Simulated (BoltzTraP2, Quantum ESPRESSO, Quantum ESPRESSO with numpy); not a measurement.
Computed results, one entry a study.

```
Carriers in BN
1.0
     2.51079    0.00000    0.00000
    -1.25539    2.17440    0.00000
     0.00000    0.00000    7.45148
B N
2 2
Direct
  0.33333 0.66667 0.25000
  0.66667 0.33333 0.75000
  0.33333 0.66667 0.75000
  0.66667 0.33333 0.25000
# method: DFT PBE, scalar-relativistic, plane waves, PseudoDojo norm-conserving pseudopotentials
# program: Quantum ESPRESSO 7.5 and Quantum ESPRESSO with numpy post-processing
# settings of one run: cutoff 84 Ry, 9×9×4 k-mesh, fixed occupations, SCF threshold 1.00e-11 Ry
# cost: 8 runs, 3.9 min in all on 4 MPI ranks of Arm Neoverse V1, shared host (the runs of this entry)
# notes: The database entry behind the starting cell differs from later determinations by our own check (about 0.3 % short, minor phase). A second conduction valley lies only 0.013 eV higher, about kT at 300 K or less and within the error of the functional, so it shares the electrons and the place of the minimum is not settled. Semilocal functionals usually give gaps that are too small, and light masses that are too light along with them.
# gap: 4.454 eV, indirect
# valence-band maximum: Γ–K at 0.96
# conduction-band minimum: M
# electron masses (mₑ): 0.25, 2.33, 3.04
# electron valleys: 3
# hole masses (mₑ): 0.615, 4.28, 15.2
# hole valleys: 6
# Seebeck coefficient at 300 K, n-type 1e19 cm⁻³ (x, y, z): -417, -417, -414 µV/K
# Seebeck coefficient at 300 K, p-type 1e19 cm⁻³ (x, y, z): 525, 525, 521 µV/K
```

[Launcher and loader lines and one remark on files are left out of these logs.]

[Logs are printed without paths, hosts, clocks, repeated set-up lines and the standing remarks that a program may print on its own settings, such as how far it seeks lower states.]

[Hosts, paths, dates, database ids (printed as entryN), source tags and the programs' standing remarks are cut or masked in the printed files.]
